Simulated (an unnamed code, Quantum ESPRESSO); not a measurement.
# Bilayer T-MoS2: surface electronic structure, part 5 of 5

Wanted: the bands by layer, the work function or ionisation potential, and valence spectra of bilayer T-MoS2.

The unnamed code and Quantum ESPRESSO 7.5; DFT, LDA, plane-wave PAW, default files, scalar-relativistic (the session's first sound run).

So far, work function, upper face (eV): 5.33 in steps 3, 4 and 6.

## (8) Quantum ESPRESSO: bands

Level of this step: DFT, LDA, plane waves, ultrasoft GBRV pseudopotentials, scalar-relativistic (Quantum ESPRESSO).

The bands are solved at chosen points on the fixed potential, and their plane-wave coefficients give each state's share by layer.

bands.in

```
&control
  calculation = 'bands'
  prefix = 'pes'
  outdir = './tmp'
  pseudo_dir = './pp'
  verbosity = 'high'
/
&system
  ibrav = 0
  nat = 6
  ntyp = 2
  ecutwfc = 40.0
  ecutrho = 200.0
  occupations = 'smearing'
  nbnd = 34
  smearing = 'fd'
  degauss = 0.00147
/
&electrons
  conv_thr = 6e-09
  mixing_beta = 0.3
  electron_maxstep = 120
  mixing_mode = 'local-TF'
  diago_full_acc = .true.
/
ATOMIC_SPECIES
S 32.0600 s_lda_v1.4.uspp.F.UPF
Mo 95.9500 mo_lda_v1.uspp.F.UPF
CELL_PARAMETERS angstrom
 3.051111944 -0.000000000 -0.000000000
 -1.525555972 2.642340454 0.000000000
 -0.000000000 0.000000000 24.172495000
ATOMIC_POSITIONS crystal
S -0.000000000 -0.000000000 0.683963610
Mo 0.333333333 0.666666667 0.617571702
S 0.666666667 0.333333333 0.550661656
S 0.333333333 0.666666667 0.449338344
Mo 0.666666667 0.333333333 0.382428298
S 0.000000000 0.000000000 0.316036390
K_POINTS crystal
48
 0.33333333 0.33333333 0.00000000 1
 0.31666667 0.31666667 0.00000000 1
 0.30000000 0.30000000 0.00000000 1
 0.28333333 0.28333333 0.00000000 1
 0.26666667 0.26666667 0.00000000 1
 0.25000000 0.25000000 0.00000000 1
 ! [... 40 more points ...]
 0.36666667 0.26666667 0.00000000 1
 0.35000000 0.30000000 0.00000000 1
```

The run is started by

```console
> OMP_NUM_THREADS=1 mpirun -n 8 pw.x -nk 8 -in bands.in > bands.out
```

Numbers of over 12 decimals in the logs are rounded to 6 here.

What it wrote:

```text
[banner, memory and clock lines left out]
Program PWSCF v.7.5 starts

          URL

     Atomic positions and unit cell read from directory:
     ./tmp/pes.save/

     Message from routine setup:
     using ibrav=0 with symmetry is DISCOURAGED, use correct ibrav instead

     G-vector sticks info

     bravais-lattice index     =            0
     lattice parameter (alat)  =       5.7658  a.u.
     unit-cell volume          =    1315.1188 (a.u.)^3
     number of atoms/cell      =            6
     number of atomic types    =            2
     number of electrons       =        52.00
     number of Kohn-Sham states=           34
     kinetic-energy cutoff     =      40.0000  Ry
     charge density cutoff     =     200.0000  Ry
     Exchange-correlation= SLA  PZ   NOGX NOGC
                           (   1   1   0   0   0   0   0)

     celldm(1)=   5.765766  celldm(2)=   0.000000  celldm(3)=   0.000000
     celldm(4)=   0.000000  celldm(5)=   0.000000  celldm(6)=   0.000000

     crystal axes: (cart. coord. in units of alat)
               a(1) = (   1.000000  -0.000000  -0.000000 )
               a(2) = (  -0.500000   0.866025   0.000000 )
               a(3) = (  -0.000000   0.000000   7.922520 )

     reciprocal axes: (cart. coord. in units 2 pi/alat)
               b(1) = (  1.000000  0.577350  0.000000 )
               b(2) = (  0.000000  1.154701  0.000000 )
               b(3) = (  0.000000  0.000000  0.126222 )

     PseudoPot. # 1 for S  read from file:
     ./pp/s_lda_v1.4.uspp.F.UPF
     Pseudo is Ultrasoft + core correction, Zval =  6.0
     Generated by new atomic code, or converted to UPF format
     Using radial grid of  907 points,  6 beta functions with:
                l(1) =   0
                l(2) =   0
                l(3) =   1
                l(4) =   1
                l(5) =   2
                l(6) =   2
     Q(r) pseudized with  8 coefficients,  rinner =    1.300   1.300   1.300
                                                       1.300   1.300

     PseudoPot. # 2 for Mo read from file:
     ./pp/mo_lda_v1.uspp.F.UPF
     Pseudo is Ultrasoft + core correction, Zval = 14.0
     Generated by new atomic code, or converted to UPF format
     Using radial grid of  889 points,  6 beta functions with:
                l(1) =   0
                l(2) =   0
                l(3) =   1
                l(4) =   1
                l(5) =   2
                l(6) =   2
     Q(r) pseudized with  6 coefficients,  rinner =    1.000   1.000   1.000
                                                       1.000   1.000

     atomic species   valence    mass     pseudopotential
     S                 6.00    32.06000     S ( 1.00)
     Mo               14.00    95.95000     Mo( 1.00)

     12 Sym. Ops., with inversion, found

                                    s                        frac. trans.

      isym =  1     identity

 cryst.   s( 1) = (     1          0          0      )
                  (     0          1          0      )
                  (     0          0          1      )

 cart.    s( 1) = (  1.0000000  0.0000000  0.0000000 )
                  (  0.0000000  1.0000000  0.0000000 )
                  (  0.0000000  0.0000000  1.0000000 )

      isym =  2     180 deg rotation - cart. axis [1,0,0]

 cryst.   s( 2) = (     1          0          0      )
                  (    -1         -1          0      )
                  (     0          0         -1      )

 cart.    s( 2) = (  1.0000000  0.0000000  0.0000000 )
                  (  0.0000000 -1.0000000  0.0000000 )
                  (  0.0000000  0.0000000 -1.0000000 )

      isym =  3     120 deg rotation - cryst. axis [0,0,1]

 cryst.   s( 3) = (     0          1          0      )
                  (    -1         -1          0      )
                  (     0          0          1      )

 cart.    s( 3) = ( -0.5000000 -0.8660254  0.0000000 )
                  (  0.8660254 -0.5000000  0.0000000 )
                  (  0.0000000  0.0000000  1.0000000 )

      isym =  4     120 deg rotation - cryst. axis [0,0,-1]

 cryst.   s( 4) = (    -1         -1          0      )
                  (     1          0          0      )
                  (     0          0          1      )

 cart.    s( 4) = ( -0.5000000  0.8660254  0.0000000 )
                  ( -0.8660254 -0.5000000  0.0000000 )
                  (  0.0000000  0.0000000  1.0000000 )

      isym =  5     180 deg rotation - cryst. axis [0,1,0]

 cryst.   s( 5) = (    -1         -1          0      )
[...]
cart.    s( 5) = ( -0.5000000 -0.8660254  0.0000000 )
[...]
isym =  6     180 deg rotation - cryst. axis [1,1,0]

 cryst.   s( 6) = (     0          1          0      )
[...]
cart.    s( 6) = ( -0.5000000  0.8660254  0.0000000 )
[...]
isym =  7     inversion

 cryst.   s( 7) = (    -1          0          0      )
[...]
cart.    s( 7) = ( -1.0000000  0.0000000  0.0000000 )
[...]
isym =  8     inv. 180 deg rotation - cart. axis [1,0,0]

 cryst.   s( 8) = (    -1          0          0      )
[...]
cart.    s( 8) = ( -1.0000000  0.0000000  0.0000000 )
[...]
isym =  9     inv. 120 deg rotation - cryst. axis [0,0,1]

 cryst.   s( 9) = (     0         -1          0      )
[...]
cart.    s( 9) = (  0.5000000  0.8660254  0.0000000 )
[...]
isym = 10     inv. 120 deg rotation - cryst. axis [0,0,-1]

 cryst.   s(10) = (     1          1          0      )
[...]
cart.    s(10) = (  0.5000000 -0.8660254  0.0000000 )
[...]
isym = 11     inv. 180 deg rotation - cryst. axis [0,1,0]

 cryst.   s(11) = (     1          1          0      )
                  (     0         -1          0      )
                  (     0          0          1      )

 cart.    s(11) = (  0.5000000  0.8660254  0.0000000 )
                  (  0.8660254 -0.5000000  0.0000000 )
                  (  0.0000000  0.0000000  1.0000000 )

      isym = 12     inv. 180 deg rotation - cryst. axis [1,1,0]

 cryst.   s(12) = (     0         -1          0      )
                  (    -1          0          0      )
                  (     0          0          1      )

 cart.    s(12) = (  0.5000000 -0.8660254  0.0000000 )
                  ( -0.8660254 -0.5000000  0.0000000 )
                  (  0.0000000  0.0000000  1.0000000 )

   Cartesian axes

     site n.     atom                  positions (alat units)
         1        S      tau(   1) = (   0.0000000   0.0000000   5.4187153  )
[...]
6        S      tau(   6) = (  0.0000000  0.0000000  0.3160364  )

     number of k points=    48  Fermi-Dirac smearing, width (Ry)=  0.0015
                       cart. coord. in units 2pi/alat
        k(    1) = (   0.3333333   0.5773503   0.0000000), wk =   0.0416667
        k(    2) = (   0.3166667   0.5484828   0.0000000), wk =   0.0416667
        k(    3) = (   0.3000000   0.5196152   0.0000000), wk =   0.0416667
        k(    4) = (   0.2833333   0.4907477   0.0000000), wk =   0.0416667
        k(    5) = (   0.2666667   0.4618802   0.0000000), wk =   0.0416667
        k(    6) = (   0.2500000   0.4330127   0.0000000), wk =   0.0416667
        k(    7) = (   0.2333333   0.4041452   0.0000000), wk =   0.0416667
        k(    8) = (   0.2166667   0.3752777   0.0000000), wk =   0.0416667
        k(    9) = (   0.2000000   0.3464102   0.0000000), wk =   0.0416667
        k(   10) = (   0.1833333   0.3175426   0.0000000), wk =   0.0416667
        k(   11) = (   0.1666667   0.2886751   0.0000000), wk =   0.0416667
        k(   12) = (   0.1500000   0.2598076   0.0000000), wk =   0.0416667
        k(   13) = (   0.1333333   0.2309401   0.0000000), wk =   0.0416667
        k(   14) = (   0.1166667   0.2020726   0.0000000), wk =   0.0416667
        k(   15) = (   0.1000000   0.1732051   0.0000000), wk =   0.0416667
        k(   16) = (   0.0833333   0.1443376   0.0000000), wk =   0.0416667
[...]
cryst. coord.
[...]
k(   41) = (   0.4666667   0.0666667   0.0000000), wk =   0.0416667
        k(   42) = (   0.4500000   0.1000000   0.0000000), wk =   0.0416667
        k(   43) = (   0.4333333   0.1333333   0.0000000), wk =   0.0416667
        k(   44) = (   0.4166667   0.1666667   0.0000000), wk =   0.0416667
        k(   45) = (   0.4000000   0.2000000   0.0000000), wk =   0.0416667
        k(   46) = (   0.3833333   0.2333333   0.0000000), wk =   0.0416667
        k(   47) = (   0.3666667   0.2666667   0.0000000), wk =   0.0416667
        k(   48) = (   0.3500000   0.3000000   0.0000000), wk =   0.0416667

     Dense  grid:    62587 G-vectors     FFT dimensions: (  25,  25, 216)

     Smooth grid:    44985 G-vectors     FFT dimensions: (  24,  24, 192)

     The potential is recalculated from file :
     ./tmp/pes.save/charge-density

     negative rho (up, down):  2.794E-03 0.000E+00
     Starting wfcs are   42 randomized atomic wfcs

     Band Structure Calculation
     Davidson diagonalization with overlap

     Computing kpt #:     1  of     6 on this pool

     Computing kpt #:     2  of     6 on this pool

     Computing kpt #:     3  of     6 on this pool

     Computing kpt #:     4  of     6 on this pool

     Computing kpt #:     5  of     6 on this pool

     Computing kpt #:     6  of     6 on this pool

     ethr =  1.15E-11,  avg # of iterations = 46.6

     End of band structure calculation

          k = 0.3333 0.5774 0.0000 (  5568 PWs)   bands (ev):

   -57.7926 -57.7926 -32.1980 -32.1980 -32.1972 -32.1972 -31.9570 -31.9570
    -9.1641  -9.1641  -9.0684  -9.0681  -2.7434  -2.4659  -2.4659  -2.3175
    -2.3175  -2.1200  -1.0474  -1.0474  -0.3274  -0.3272   0.2487   0.2487
     3.5122   4.0328   4.0328   4.3934   4.9729   4.9729   6.7511   7.0355
     7.0355   7.6322

          k = 0.3167 0.5485 0.0000 (  5584 PWs)   bands (ev):

   -57.7929 -57.7929 -32.2244 -32.2244 -32.1678 -32.1678 -31.9576 -31.9576
    -9.2364  -9.1664  -9.0606  -9.0424  -2.8428  -2.5337  -2.5119  -2.3371
    -2.1109  -2.0121  -1.1868  -0.9009  -0.3677  -0.3112   0.2061   0.3357
     3.4663   3.9962   4.0170   4.3694   5.0450   5.0550   6.5787   7.0397
     7.1205   7.7133

          k = 0.3000 0.5196 0.0000 (  5602 PWs)   bands (ev):

   -57.7938 -57.7938 -32.2451 -32.2451 -32.1372 -32.1372 -31.9592 -31.9592
    -9.3373  -9.2127  -9.0750  -9.0148  -2.9761  -2.7083  -2.4661  -2.2731
    -1.8992  -1.7901  -1.2829  -0.7547  -0.4398  -0.2975   0.2174   0.4304
     3.3871   3.9282   3.9578   4.2668   5.2039   5.2746   6.3348   6.9020
     7.2997   7.9106

          k = 0.2833 0.4907 0.0000 (  5604 PWs)   bands (ev):

   -57.7954 -57.7954 -32.2588 -32.2588 -32.1065 -32.1065 -31.9620 -31.9620
    -9.4542  -9.2730  -9.1280  -9.0221  -3.0423  -2.8102  -2.4212  -2.2186
    -1.7627  -1.5312  -1.2368  -0.7055  -0.3988  -0.3213   0.2270   0.5446
     3.3168   3.8528   3.8763   4.1323   5.3603   5.5189   6.1485   6.7141
     7.4591   8.1282

          k = 0.2667 0.4619 0.0000 (  5622 PWs)   bands (ev):

[...]
7.5752   8.3123

          k = 0.2500 0.4330 0.0000 (  5622 PWs)   bands (ev):

[...]
7.6353   8.4275

          k = 0.2333 0.4041 0.0000 (  5626 PWs)   bands (ev):

[...]
7.6349   8.4494

          k = 0.2167 0.3753 0.0000 (  5618 PWs)   bands (ev):

[...]
7.5767   8.3724

          k = 0.2000 0.3464 0.0000 (  5610 PWs)   bands (ev):

[...]
7.4690   8.2113

          k = 0.1833 0.3175 0.0000 (  5604 PWs)   bands (ev):

[...]
7.3224   7.9893

          k = 0.1667 0.2887 0.0000 (  5598 PWs)   bands (ev):

[...]
7.1491   7.7281

          k = 0.1500 0.2598 0.0000 (  5612 PWs)   bands (ev):

[...]
6.9632   7.4468

          k = 0.1333 0.2309 0.0000 (  5604 PWs)   bands (ev):

[...]
6.7828   7.1656

          k = 0.1167 0.2021 0.0000 (  5602 PWs)   bands (ev):

[...]
6.6847   6.9165

          k = 0.1000 0.1732 0.0000 (  5594 PWs)   bands (ev):

[...]
k = 0.0833 0.1443 0.0000 (  5593 PWs)   bands (ev):

[...]
k = 0.4667 0.3464 0.0000 (  5624 PWs)   bands (ev):

[...]
7.9583   8.3366

          k = 0.4500 0.3753 0.0000 (  5620 PWs)   bands (ev):

[...]
7.9701   8.3849

          k = 0.4333 0.4041 0.0000 (  5630 PWs)   bands (ev):

[...]
7.9573   8.3662

          k = 0.4167 0.4330 0.0000 (  5608 PWs)   bands (ev):

[...]
7.9286   8.2679

          k = 0.4000 0.4619 0.0000 (  5598 PWs)   bands (ev):

[...]
7.8872   8.0921

          k = 0.3833 0.4907 0.0000 (  5600 PWs)   bands (ev):

[...]
7.8324   7.8517

          k = 0.3667 0.5196 0.0000 (  5596 PWs)   bands (ev):

   -57.7936 -57.7936 -32.2534 -32.2534 -32.1315 -32.1315 -31.9587 -31.9587
    -9.3403  -9.2457  -9.0270  -8.9783  -3.0244  -2.8655  -2.4878  -2.2131
    -1.8711  -1.7591  -1.1653  -0.9250  -0.4290  -0.1751   0.0876   0.5465
     3.2510   3.6968   4.2558   4.5563   5.1066   5.1942   6.4338   6.7079
     7.5678   7.7619

          k = 0.3500 0.5485 0.0000 (  5592 PWs)   bands (ev):

   -57.7929 -57.7929 -32.2263 -32.2263 -32.1662 -32.1661 -31.9575 -31.9575
    -9.2374  -9.1757  -9.0509  -9.0356  -2.8362  -2.6572  -2.4472  -2.2335
    -2.2154  -1.9717  -1.1550  -0.9449  -0.3631  -0.2912   0.1625   0.3745
     3.4395   3.9227   4.0957   4.4349   5.0086   5.0525   6.6206   6.8850
     7.2684   7.6814

     XML data file, pseudopotentials, collected wavefunctions

```

A(k,E), total over k along the path and E. Zero: Fermi level.

Ten even steps from '0' (0.0 eV⁻¹) to '9' (7.1 eV⁻¹), each cell a mean:
```
322000146765356445442222222134
022332232100001332200000022210
003454200000000000000134543100
342112310000000000024764454443
200000132200000145665100002423
652001225885247643210000000035
335641121015752110000000000023
022355400122322100000000001320
000002332119894220000011222100
000000023683237755434443220000
000002344530002446554210000000
000122104412221323422344431000
012121265320001220133334553220
443436533556875575443210023334
555353231013432003024455432455
434753321222022212322210035534
134222321210000212322223332321
353226453000000034441122211242
964451000210001210133124445359
344422221001210012224310000143
000000001210001210001310013300
000000000002120000000044431000
```
Columns: k along the path (Å⁻¹) from 0 to 3.25; rows upwards: E (eV) from -7.7 to 3.36.

Peaks of A(k,E) at the labelled points: for each region the eleven nearest the zero at most, each over 6 % of that point's highest, and the highest may be left out; weight and spread sum the levels within three half widths or 0.3 eV, so near peaks share levels. Peaks of the spectral function, the first 40 of 87 rows:

| point | weight on | E (eV) | A (1/eV) | weight near the peak | rms spread of levels (eV) |
| --- | --- | --- | --- | --- | --- |
| K | total | -5.72 | 7.435 | 3 | 0.093 |
| K | total | -4.64 | 12.87 | 2 | 0 |
| K | total | -3.92 | 12.91 | 2 | 0 |
| K | total | -3.34 | 12.74 | 2 | 0 |
| K | total | -0.08 | 6.528 | 1 | 0 |
| K | total | 0.44 | 12.96 | 2 | 0 |
| K | total | 0.8 | 6.736 | 1 | 0 |
| K | total | 1.38 | 12.84 | 2 | 0 |
| K | total | 3.16 | 6.781 | 3 | 0.134 |
| K | top | -5.72 | 1.324 | 0.924 | 0.072 |
| K | top | -4.64 | 4.24 | 0.658 | 0 |
| K | top | -3.92 | 6.353 | 0.991 | 0 |
| K | top | -3.34 | 2.587 | 0.401 | 0 |
| K | top | -0.08 | 2.068 | 0.314 | 0 |
| K | top | 0.44 | 5.433 | 0.841 | 0 |
| K | top | 0.8 | 2.413 | 0.355 | 0 |
| K | top | 1.38 | 5.445 | 0.849 | 0 |
| K | top | 3.16 | 2.525 | 1.081 | 0.135 |
| K | middle | -5.92 | 3.605 | 1.919 | 0.152 |
| K | middle | -5.72 | 4.788 | 1.153 | 0.096 |
| K | middle | -4.64 | 4.387 | 0.683 | 0 |
| K | middle | -3.34 | 7.572 | 1.198 | 0 |
| K | middle | -0.08 | 2.392 | 0.371 | 0 |
| K | middle | 0.44 | 2.092 | 0.318 | 0 |
| K | middle | 0.8 | 1.91 | 0.29 | 0 |
| K | middle | 1.38 | 1.95 | 0.302 | 0 |
| K | middle | 3.16 | 1.73 | 0.839 | 0.131 |
| Γ | total | -6.34 | 6.333 | 1 | 0 |
| Γ | total | -4.08 | 6.634 | 1 | 0 |
| Γ | total | -3.64 | 22.77 | 4 | 0.016 |
| Γ | total | -2.44 | 6.239 | 1 | 0 |
| Γ | total | -1.58 | 6.371 | 1 | 0 |
| Γ | total | -0.74 | 23.91 | 4 | 0.013 |
| Γ | total | -0.18 | 6.96 | 1 | 0 |
| Γ | total | 0.14 | 13.59 | 4 | 0.101 |
| Γ | total | 0.34 | 13.49 | 4 | 0.101 |
| Γ | total | 3.42 | 13.52 | 4 | 0.09 |
| Γ | top | -6.34 | 2.696 | 0.426 | 0 |
| Γ | top | -4.08 | 2.068 | 0.307 | 0 |
| Γ | top | -3.64 | 8.965 | 1.578 | 0.016 |

Levels are drawn here with a half width of 0.05 eV, so heights of A(k,E) don't compare between steps with other widths.

## (9) One cell, several programs

Same cell, functional and SCF mesh; potentials, basis and cutoffs are each program's own. Levels count from each run's own zero.

| quantity | unnamed code | QE |
| --- | --- | --- |
| work function, upper face (eV) | 5.33 | 5.33 |
| level at K (eV) | -0.08 | -0.08 |
| level at K (eV) | 0.44 | 0.44 |
| level at K (eV) | 0.80 | 0.80 |
| level at K (eV) | 1.38 | 1.38 |
| level at Γ (eV) | -0.73 | -0.73 |
| level at Γ (eV) | -0.18 | -0.18 |
| level at Γ (eV) | 0.15 | 0.14 |
| level at Γ (eV) | 0.35 | 0.35 |
| level at M (eV) | -1.53 | -1.53 |
| level at M (eV) | -1.13 | -1.14 |
| level at M (eV) | 1.72 | 1.72 |
| level at M (eV) | 1.72 | 1.72 |

## (10) Results

* work function: 5.33 eV

What this shows: The Fermi level of bilayer T-MoS2 lies 5.33 eV below the vacuum. At 21.2 eV the valence spectrum has its highest listed peaks within 10.8 eV at 1.1 eV (Mo 4d), 3.6 eV (Mo 4d) and 5.7 eV (Mo 4d). At 1486.7 eV the valence spectrum has its highest listed peaks within 13 eV at 1.1 eV (Mo 4d), 3.6 eV (Mo 4d) and 5.7 eV (Mo 4d), and the deeper S 3s line at 13.2 eV is higher still. The shell named is the one with most of the intensity, cross sections included, not always the one with most states there. In the main run, from 1486.7 eV towards hard X-rays the S 3s share grows by 35 points, as its cross section falls more slowly with photon energy than those of the shells it gains on. The plane-wave programs agree on the work function, upper face to 0.01 eV. Over the 12 levels in this table, those of QE differ from the unnamed code's by 0.002 eV on average and 0.004 eV at most, matching each to the nearest level within 0.3 eV. The run has no spin polarisation and ends without a clear gap; magnetic or distorted states weren't searched for. This polytype is metastable: the H form is the stable one, and the T form distorts to T′ in a doubled cell. Small or evenly spaced maxima in the DOS and spectra can be ripples of the k-mesh.

[Logs are printed without paths, hosts, clocks, repeated set-up lines and the standing remarks that a program may print on its own settings, such as how far it seeks lower states.]

[Hosts, paths, dates, database ids (printed as entryN), source tags and the programs' standing remarks are cut or masked in the printed files.]

[Maps of the electrostatic potential energy from the unnamed code leave out the sawtooth potential of an applied field or a dipole correction, so their vacuum need not be flat; work functions include it.]
